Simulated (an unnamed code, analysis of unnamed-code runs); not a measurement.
Records of electronic-structure calculations.

**Moving an added electron between Cr sites in LaCrO4 (P2_1/c)**

The cell holds 48 atoms: 8 La, 8 Cr and 32 O. Cell: a = 9.773 Å, b = 9.773 Å, c = 8.262 Å, α = 67.1°, β = 112.9°, γ = 85.5°. It derives from LaCrO4 (space group P2_1/c). Nearest the centre at fractional (0.792, 0.292, 0.750): O30 at 1.76 Å, Cr16 at 2.09 Å, O42 at 2.10 Å, Cr14 at 2.10 Å, O22 at 2.25 Å, O34 at 2.28 Å, O32 at 2.40 Å, O44 at 2.71 Å. The cell carries charge −1.

* method: plane-wave PAW DFT, PBEsol+U; relaxation of all atoms of a supercell at fixed charge in a uniform background; PAW set soft_1 (and 3 further levels or steps)
* program: the unnamed code and analysis of the unnamed code runs 0.2.0
* settings of one run: cutoff 420 eV, 1×1×1 k-mesh, smearing width 0.01 eV, sites (13, 15), host order ferromagnetic, high spin, PAW set soft 1, cell from the host's, relaxed in a run of its own, Hubbard terms Cr d U_eff 4 eV
* cost: 14 runs, 11 min in all on 4 threads of Arm Neoverse V1, shared host (the runs of this entry)
* notes: The cell carries charge −1 in a uniform background. The run is spin-polarised, with a total moment of 9.00 μB a cell (absolute 11.64). One k-point samples the zone, so gaps and level spacings can miss the band edges. A straight line need not be the lowest path, so the true barrier at this U can be lower, or higher if the ends can still break their symmetry. The magnetic order was assumed and need not be the ground state. The total moment is locked, so a carrier of the other spin direction was not tried. Limits: sampling at the zone centre alone can move energies of charged and open-shell states by tenths of an eV or more in cells of this size; the images are only 8.3 Å apart; gap and trapping depend on the U chosen (Cr d 4.0 eV); spin–orbit coupling, which can matter with heavy atoms, is left out.
* barrier forward: 0.17 eV
* barrier backward: 0.17 eV
* distance of the two sites without the carrier: 4.18 Å
* carrier at the midpoint: shared

On this line the electron must cross 0.17 eV to hop 4.18 Å; both ends have the same energy within 0.005 eV. At the midpoint the lowest state found shares the carrier between both sites, and no finished start kept it on one. That fits an adiabatic hop but does not prove it, since self-interaction left by this U favours sharing too.

## An added hole started on O in MnSO4 (Cmcm)

The cell holds 48 atoms: 8 Mn, 8 S and 32 O. Its edges and angles: a = 10.622 Å, b = 8.647 Å, c = 9.686 Å, α = 70.6°, β = 50.1°, γ = 59.3°. It derives from MnSO4 (space group Cmcm). Nearest the centre at fractional (0.657, 0.183, 0.701): S12 at 0.89 Å, O28 at 1.19 Å, O40 at 1.21 Å, O22 at 2.09 Å, O42 at 2.14 Å, Mn2 at 2.58 Å, O47 at 2.73 Å, Mn4 at 3.16 Å. The cell carries charge +1.

| Quantity | Value |
| --- | --- |
| method | plane-wave PAW DFT, PBEsol+U; relaxation of all atoms of a supercell at fixed charge in a uniform background; PAW set soft_1 (and 2 further levels or steps) |
| program | unnamed code and analysis of the unnamed code runs 0.2.0 |
| settings of one run | cutoff 420 eV, 1×1×1 k-mesh, smearing width 0.01 eV, sites (39, 27), host order antiferromagnetic in the unit cell, high spin, PAW set soft 1, cell from the host's, relaxed in a run of its own, Hubbard terms Mn d U_eff 4.5 eV; O p U_eff 5 eV |
| cost | 2 runs, 3.9 min in all on 4 threads of Arm Neoverse V1, shared host (the runs of this entry) |
| notes | The cell carries charge +1 in a uniform background. The run is spin-polarised, with a total moment of 1.00 μB a cell (absolute 38.95). One k-point samples the zone, so gaps and level spacings can miss the band edges. Keep in mind: sampling at the zone centre alone can move energies of charged and open-shell states by tenths of an eV or more in cells of this size; the images are only 8.6 Å apart; gap and trapping depend on the U chosen (Mn d 4.5 eV, O p 5.0 eV). |
| carrier trapped on the chosen site | no |
| size of the moment change on that site | 0.00 μB |

With PBEsol+U (4.5, 5 eV) (Mn d 4.5 eV, O p 5.0 eV) the hole does not stay on the chosen O atom: it is spread over 6.8 atoms in effect, so no hop between such sites was computed. The magnetic order was assumed and need not be the ground state; parallel spins on neighbours help a carrier to spread. The search for lower electronic states was switched off. The largest change of moment is on Mn, not on O: at this level the hole prefers other orbitals than those of the trial site.

[Hosts, paths, dates, database ids (printed as entryN), source tags and the programs' standing remarks are cut or masked in the printed files.]
